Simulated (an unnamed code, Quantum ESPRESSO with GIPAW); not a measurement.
# Solid-state NMR of NbPO5 by GIPAW, part 2 of 2

Wanted: NMR shieldings and quadrupolar couplings for each site of NbPO5.

Quantum ESPRESSO with GIPAW; PBEsol.

So far. Step 3 (Magnetic response): An axis of order three or more runs through Nb, P and O(2), so two principal values coincide and the skew is ±1. In this run the largest span among the lighter atoms is that of O(2) (site symmetry 4mm), with principal values -690.3, -690.3 and 172.4 ppm. On O(2) the most shielded direction lies along its short bond to Nb: a field along the bond can't mix the bonding orbital with those across it, so the paramagnetic term is smallest there.

## (4) Quadrupolar couplings

Level of this step: DFT, PBEsol, plane-wave PAW, default files, scalar-relativistic, field gradients (unnamed code).

17O and 93Nb have a quadrupole moment, which couples to the field gradient and broadens the lines. The gradient is a property of the ground-state density and needs no response; it is taken from a second code that counts the whole PAW charge. C_Q = eQV_zz/h, with Q = -0.02558 barn for 17O, -0.32 barn for 93Nb.

This step: DFT, PBEsol, plane-wave PAW, default files (PAW set soft_2), scalar-relativistic, field gradients (unnamed code), on the same atoms.

Contents of input.yaml:

```yaml
crystal:
  lattice:
    - [6.4043, 0.0, 0.0]
    - [0.0, 6.4043, 0.0]
    - [0.0, 0.0, 4.1196]
  atoms:
    - { symbol: Nb, position: [0.0, 0.5, 0.2141339534] }
    - { symbol: Nb, position: [0.5, 0.0, 0.7858660466] }
    - { symbol: P, position: [0.0, 0.0, 0.5] }
    - { symbol: P, position: [0.5, 0.5, 0.5] }
    - { symbol: O, position: [0.1948349849, 0.0, 0.7173266629] }
    - { symbol: O, position: [0.5, 0.6948349849, 0.7173266629] }
    - { symbol: O, position: [0.8051650151, 0.0, 0.7173266629] }
    - { symbol: O, position: [0.5, 0.3051650151, 0.7173266629] }
    - { symbol: O, position: [0.6948349849, 0.5, 0.2826733371] }
    - { symbol: O, position: [0.0, 0.8051650151, 0.2826733371] }
    - { symbol: O, position: [0.3051650151, 0.5, 0.2826733371] }
    - { symbol: O, position: [0.0, 0.1948349849, 0.2826733371] }
    - { symbol: O, position: [0.0, 0.5, 0.784519336] }
    - { symbol: O, position: [0.5, 0.0, 0.215480664] }
kpoints:
  mp_grid: { grid: [4, 4, 6] }
scf:
  occupations: { method: fixed }
hamiltonian:
  xc: pbesol
  pseudopotentials: { kind: paw, frozen_core: stored }
output:
  forces: false
  stress: false
  efg: { quadrupole_moments_barn: { Nb: -0.32, O: -0.02558 } }
  write_density: true
  write_potential: true
  elf: true
  volumetric_format: npy
```

The run is started by

```sh
dft run input.yaml --threads 4 --pin off --max-ram 16384MiB --backend cpu --events-out ev --progress --plain --runs-dir out
```

Output:

```text
[... set-up, SCF cycles and energies left out ...]
--- PAW observables at the nuclei: V_zz in 10²¹ V/m², potentials from the cell's mean, atoms counted from 1 ---
  atom   1  Nb V_zz =    +1.662731   η = 0.0000   by run symmetry: allowed   C_q = -12.8655 MHz
  atom   2  Nb V_zz =    +1.662731   η = 0.0000   by run symmetry: allowed   C_q = -12.8655 MHz
  atom   3  P  V_zz =    +0.985548   η = 0.0000   by run symmetry: allowed
  atom   4  P  V_zz =    +0.985548   η = 0.0000   by run symmetry: allowed
  atom   5  O  V_zz =    +9.971465   η = 0.0045   by run symmetry: allowed   C_q = -6.1676 MHz
  atom   6  O  V_zz =    +9.971465   η = 0.0045   by run symmetry: allowed   C_q = -6.1676 MHz
  atom   7  O  V_zz =    +9.971465   η = 0.0045   by run symmetry: allowed   C_q = -6.1676 MHz
  atom   8  O  V_zz =    +9.971465   η = 0.0045   by run symmetry: allowed   C_q = -6.1676 MHz
  atom   9  O  V_zz =    +9.971465   η = 0.0045   by run symmetry: allowed   C_q = -6.1676 MHz
  atom  10  O  V_zz =    +9.971465   η = 0.0045   by run symmetry: allowed   C_q = -6.1676 MHz
  atom  11  O  V_zz =    +9.971465   η = 0.0045   by run symmetry: allowed   C_q = -6.1676 MHz
  atom  12  O  V_zz =    +9.971465   η = 0.0045   by run symmetry: allowed   C_q = -6.1676 MHz
  atom  13  O  V_zz =    -0.382223   η = 0.0000   by run symmetry: allowed   C_q = +0.2364 MHz
  atom  14  O  V_zz =    -0.382223   η = 0.0000   by run symmetry: allowed   C_q = +0.2364 MHz
--- Band table (eV; the first three rows and the last of 24) ---
  k-point 0: bands = ["-48.8599", "-48.8598", "-25.1367", "-25.1357", "-25.1294", "-25.1294", "-25.1257", "-25.1257", "-15.0229", "-14.8966", "-12.3579", "-12.2658", "-12.0928", "-12.0928", "-12.0365", "-12.0365", "-10.3415", "-10.3305", "-3.3689", "-3.3147", "-1.3523", "-1.1434", "0.6471", "0.6471", "0.8265", "0.8265", "1.2462", "1.9926", "2.3852", "2.5504", "2.5504", "3.1788", "3.4033", "3.4033", "3.4480", "3.4480", "3.4603", "3.4603", "3.6173", "3.6350", "4.0237", "4.5470", "4.5732", "4.5732", "4.5898", "4.8867", "4.8867", "5.5952", "9.2764", "9.8741", "9.8798", "9.8798", "9.9240", "9.9240", "11.1830", "11.2733", "11.9299", "12.2605", "12.4006", "14.9410", "15.3300", "15.3300"]
  k-point 1: bands = ["-48.8596", "-48.8595", "-25.1578", "-25.1567", "-25.1283", "-25.1283", "-25.1251", "-25.1251", "-14.9815", "-14.8598", "-12.4163", "-12.3216", "-12.0867", "-12.0867", "-12.0335", "-12.0335", "-10.1547", "-10.1431", "-3.3735", "-3.3043", "-1.3531", "-1.1459", "0.5153", "0.5153", "0.7225", "0.7225", "1.3254", "2.0494", "2.3459", "2.3459", "2.4784", "2.8210", "2.8210", "3.0057", "3.0819", "3.6408", "3.6408", "3.6756", "3.6816", "3.8762", "3.8762", "3.9344", "4.2116", "4.7931", "4.7931", "5.0546", "5.0546", "5.5328", "9.2581", "9.8984", "10.0952", "10.0952", "10.1844", "10.1844", "11.3103", "11.8015", "12.2633", "12.7410", "13.1132", "15.2118", "15.4334", "15.4334"]
  k-point 2: bands = ["-48.8590", "-48.8589", "-25.1994", "-25.1982", "-25.1260", "-25.1260", "-25.1241", "-25.1241", "-14.8932", "-14.7813", "-12.5396", "-12.4379", "-12.0741", "-12.0741", "-12.0277", "-12.0277", "-9.7490", "-9.7386", "-3.3814", "-3.2807", "-1.3543", "-1.1394", "0.2786", "0.2786", "0.5037", "0.5037", "1.5178", "1.6427", "1.8337", "2.1194", "2.1194", "2.3943", "2.3943", "2.6752", "2.7598", "2.8536", "3.7353", "3.7448", "3.7841", "3.8075", "3.8075", "3.9741", "3.9741", "5.2401", "5.2401", "5.3934", "5.3934", "5.3972", "9.2279", "9.9428", "10.6107", "10.6107", "10.7077", "10.7077", "11.3735", "12.2676", "12.7344", "13.8069", "14.3233", "15.6394", "15.6394", "16.1322"]
  k-point 23: bands = ["-48.8586", "-48.8586", "-25.2192", "-25.2192", "-25.1268", "-25.1268", "-25.1243", "-25.1243", "-14.5764", "-14.5764", "-12.5179", "-12.5179", "-12.3810", "-12.3810", "-12.1662", "-12.1662", "-9.5232", "-9.5232", "-1.8475", "-1.8475", "-0.9443", "-0.9443", "-0.9060", "-0.9060", "0.0345", "0.0345", "1.4590", "1.4590", "1.7317", "1.7317", "1.8426", "1.8426", "1.9874", "1.9874", "2.7712", "2.7712", "3.2585", "3.2585", "4.3601", "4.3601", "4.5500", "4.5500", "4.6494", "4.6494", "4.7563", "4.7563", "5.3281", "5.3281", "9.1351", "9.1351", "10.6022", "10.6022", "10.8328", "10.8328", "13.6602", "13.6602", "14.6370", "14.6370", "15.8386", "15.8386", "16.3584", "16.3584"]

[the lines on potentials at the nuclei are left out]
```

Run time: 7.8 s. Hardware: 4 threads of Arm Neoverse V1, shared host; peak memory 0.62 GiB.

Among nuclei of half-integer spin the second-order effect is largest for 17O on O(1) (spin 5/2, C_Q -6.17 MHz): at 9.4 T it moves the centre of gravity of the MAS line by -77 ppm from δ_iso, and by a quarter of that at twice the field, by δ_Q = −(3/40)(C_Q/ν0)²(1 + η²/3)[I(I+1) − 3/4]/[I²(2I−1)²] × 10⁶ ppm with ν0 = 54.3 MHz.

## (5) Sites, surroundings and shifts

Spectra are read against a reference compound, and shifts rise as shieldings fall. A slope other than one corrects for the functional's tendency to overstate or understate differences of shielding.

To turn shieldings into shifts, lines fitted to measured solids are used. 31P: δ = (270.4 − σ) / 1.153, zero at H3PO4 85%, fitted to 9 measured values, from AlPO4, BPO4, CaP2H6O9, CsH2PO4, GaPO4, Li3PO4, Na2PHO4 and NH4H2PO4, with a scatter of 1.1 ppm r.m.s., on σ without the shape term. Kinds of site that fitted badly were split off after the misses were seen, so the scatter is that of the points kept.

Covalently bonded atoms count as neighbours within 1.18 times the sum of their radii. Otherwise a cation's neighbours lie within 1.2 times its shortest bond (1.3 for large cations, each anion's radius taken off where they differ), and an anion's are the cations that count it.

```
site  atom no.  atoms in cell       surroundings     bonds (Å)  δ_iso (ppm)  C_Q (MHz)   η_Q
  Nb         1              2               NbO5  1.77 to 1.97            -     -12.87  0.00
   P         3              2            PO4, Q0         1.536        -29.4          -     -
O(1)         5              8  non-bridging on P  1.54 to 1.97            -      -6.17  0.00
O(2)        13              2        bound to Nb         1.770            -       0.24  0.00
```

By surroundings the O shieldings are 1-coordinate: -402.7; non-bridging on P: 39.7 ppm.

Simulated spectrum, 31P MAS at 15 kHz, 16.4 T (282.9 MHz), lines broadened by 1.2 ppm; rigid lattice, with dipolar and J couplings left out: a single narrow line at -29.4 ppm.

Simulated spectrum: 17O fast MAS, 20 T (115.5 MHz), central transition to second order, lines broadened by 6.9 ppm; the axis counts ppm from the isotropic position of O(1), as −Δσ; rigid lattice, with dipolar and J couplings and satellite transitions left out.

offset (ppm), intensity and a bar:
```
      490       0.00 
      472       0.00 
      454       0.02 
      442       0.74 ######################
      436       0.08 ##
      419       0.00 
      401       0.00 
      383       0.00 
      366       0.00 
      348       0.00 
      330       0.00 
      314       0.00 
      296       0.00 
      278       0.00 
      260       0.00 
      243       0.00 
      225       0.00 
      207       0.00 
      191       0.00 
      173       0.00 
      155       0.00 
      138       0.00 
      120       0.00 
      102       0.00 
       84       0.00 
       68       0.00 
       50       0.00 
       32       0.00 
       15       0.01 
       -3       0.32 ##########
       -8       1.00 ##############################
      -21       0.78 #######################
      -24       0.85 ##########################
      -37       0.12 ####
      -55       0.00 
      -73       0.00 
      -90       0.00
```

Most prominent maxima (ppm: height): 442: 0.74, -8: 1.00, -24: 0.85.

## (6) What the settings change

Each row names what was changed: another mesh tests the sampling of the zone.

Changes of σ_iso (ppm) against the run above (PBEsol, cutoffs 55 and 330 Ry, mesh 4×4×6). A run is marked as doubtful where the f-sum miss passes 0.015 electrons, or that much for each three atoms in larger cells (with Tl, Pb, Hg, Bi or Sn a third of that, or a mesh spacing over 0.26 Å⁻¹), or where the susceptibility is unphysically large.

```
                run  f-sum miss     Nb      P  O(1)  O(2)
         mesh 5×5×7      0.0083   +1.6   -0.1  +0.0  +0.3
mesh 2×2×3 (marked)         1.3  -71.6  +21.5  +3.1  -7.2
```

The largest move is -71.6 ppm, on Nb, from mesh 2×2×3.

## (7) Summary of results

| Quantity | Value |
| --- | --- |
| 31P shift | -29.4 ppm |
| 17O shielding without shape term | -402.7, 39.7 ppm |
| 17O size of C_Q | 0.24, 6.17 MHz |
| 93Nb shielding without shape term | 678 ppm |
| 93Nb size of C_Q | 12.87 MHz |

**Reading.** 31P has one site (PO4, Q0), with isotropic shift -29.4 ppm. Going to mesh 5×5×7 changes no isotropic shielding by more than 1.6 ppm, a first measure of the error left in that respect. A higher cutoff was not carried through on these files. The scalar-relativistic files are used with non-relativistic response operators, which weighs most on the heavy atoms' own shieldings. In PBE checks against another PAW code, field gradients made this way came out (cores as stored) 4 to 9 % larger on O (three silicas and corundum) and 6 % smaller on Al (corundum alone). This build of gipaw.x prints that it is not audited and that its numbers are no references by themselves. It also reports spline_ps as false although the input sets it; why was not traced. The field gradients use PAW files made for PBE. Without spin-orbit coupling, gradients at and beside the heavy atoms are unsure. pw.x warned of eigenvalues not converged in some cycles of 2 ground-state runs, which then met the threshold.

[Banner, clock, file and message-heading lines were taken out of the pw.x and gipaw.x logs.]

[Logs are printed without paths, hosts, clocks, repeated set-up lines and the standing remarks that a program may print on its own settings, such as how far it seeks lower states.]

[Hosts, paths, dates, database ids (printed as entryN), source tags and the programs' standing remarks are cut or masked in the printed files.]

[Where no reference line passes its bar on scatter, no shift is given, so a measured shift of this compound may stand uncompared.]

[This study's Quantum ESPRESSO runs used a patched development version (8.0dev).]
